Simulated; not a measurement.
## V4GaS8 (F-43m): heat capacity C_V against temperature, fitted and tested on a withheld row

System: V4GaS8 (F-43m), 4 V, 1 Ga and 8 S in the cell. Cell as run: a = 6.723, b = 6.723, c = 6.723 Å, angles 60.0, 60.0, 60.0°, 13 atoms. From the study “V4GaS8 (F-43m): from the cell to its phonons”.

Method: DFT PBEsol, scalar-relativistic, plane waves, PAW; PAW set soft_1. Settings shared by all rows: cutoff 420 eV, 6×6×6 k-mesh, 2×2×2 q-mesh, Methfessel-Paxton occupations, smearing width 0.2 eV, PAW set soft 1. Some magnetic starts kept moments in single points, but the one carried on lost them, and the others were not relaxed, so the runs shown are non-magnetic; if the real compound is magnetic, its cell and modes can differ much. The phonon runs are without spin polarisation, although the cell has an odd electron count. These are harmonic frequencies at zero temperature: anharmonic shifts, linewidths and thermal expansion are left out.

Harmonic thermodynamic functions per atom, from the density of states. Interpolated from a 2×2×2 q mesh.

The table, with one value held back:

| temperature (K) | heat capacity C_V (J/mol-atom/K) |
| --- | --- |
| 0 | 0.00 |
| 50 | 3.21 |
| 100 | 9.77 |
| 200 | 18.21 |
| 300 | 21.47 |
| 400 | ? |
| 500 | 23.58 |
| 600 | 23.98 |
| 700 | 24.23 |
| 800 | 24.39 |
| 900 | 24.51 |
| 1000 | 24.59 |

What heat capacity C_V should the row at temperature = 400 K hold? Fit a suitable law to the other rows.

**Law.** At high temperature the harmonic heat capacity approaches 3R as C_V = 3R (1 − Θ²/20T² + b/T⁴), a parabola in 1/T², with Θ the second-moment Debye temperature. Only rows above 0.85 × 3R are used. In symbols, C_V = c0 + c1 w + c2 w², w = 10⁴/T², with heat capacity C_V in J/mol-atom/K.

**Fit.** Least squares on 7 rows gives c0 = 24.9417, c1 = -35.6837 and c2 = 39.9506.

| temperature (K) | w | computed | fit | computed − fit |
| --- | --- | --- | --- | --- |
| 300 | 0.11111 | 21.47 | 21.470 | 0.000 |
| 500 | 0.04 | 23.58 | 23.578 | 0.002 |
| 600 | 0.027778 | 23.98 | 23.981 | -0.001 |
| 700 | 0.020408 | 24.23 | 24.230 | 0.000 |
| 800 | 0.015625 | 24.39 | 24.394 | -0.004 |
| 900 | 0.012346 | 24.51 | 24.507 | 0.003 |
| 1000 | 0.01 | 24.59 | 24.589 | 0.001 |

The intercept, 24.94, stands against 3R = 24.94 J/(mol K). From the linear term, Θ = √(−20 × 10⁴ c1 / c0) = 535 K.

**Prediction.** At temperature = 400 K, w = 0.0625, so the law predicts 22.868 J/mol-atom/K. The computed value is 22.87 J/mol-atom/K, within one unit of its last digit of the prediction. The row lies between fitted rows, so this is an interpolation. The miss is of the size of the rounding of the printed values.

Measured cost: 9.6 s on 1 × NVIDIA GB200 (shared by up to 2 runs) with 16 threads of Arm Neoverse V2, shared host (DFPT phonons, PBEsol, V4GaS8, 13 atoms, k-mesh 6×6×6, cutoff 420 eV, q-mesh 2×2×2).

[Hosts, paths, dates, database ids (printed as entryN), source tags and the programs' standing remarks are cut or masked in the printed files.]
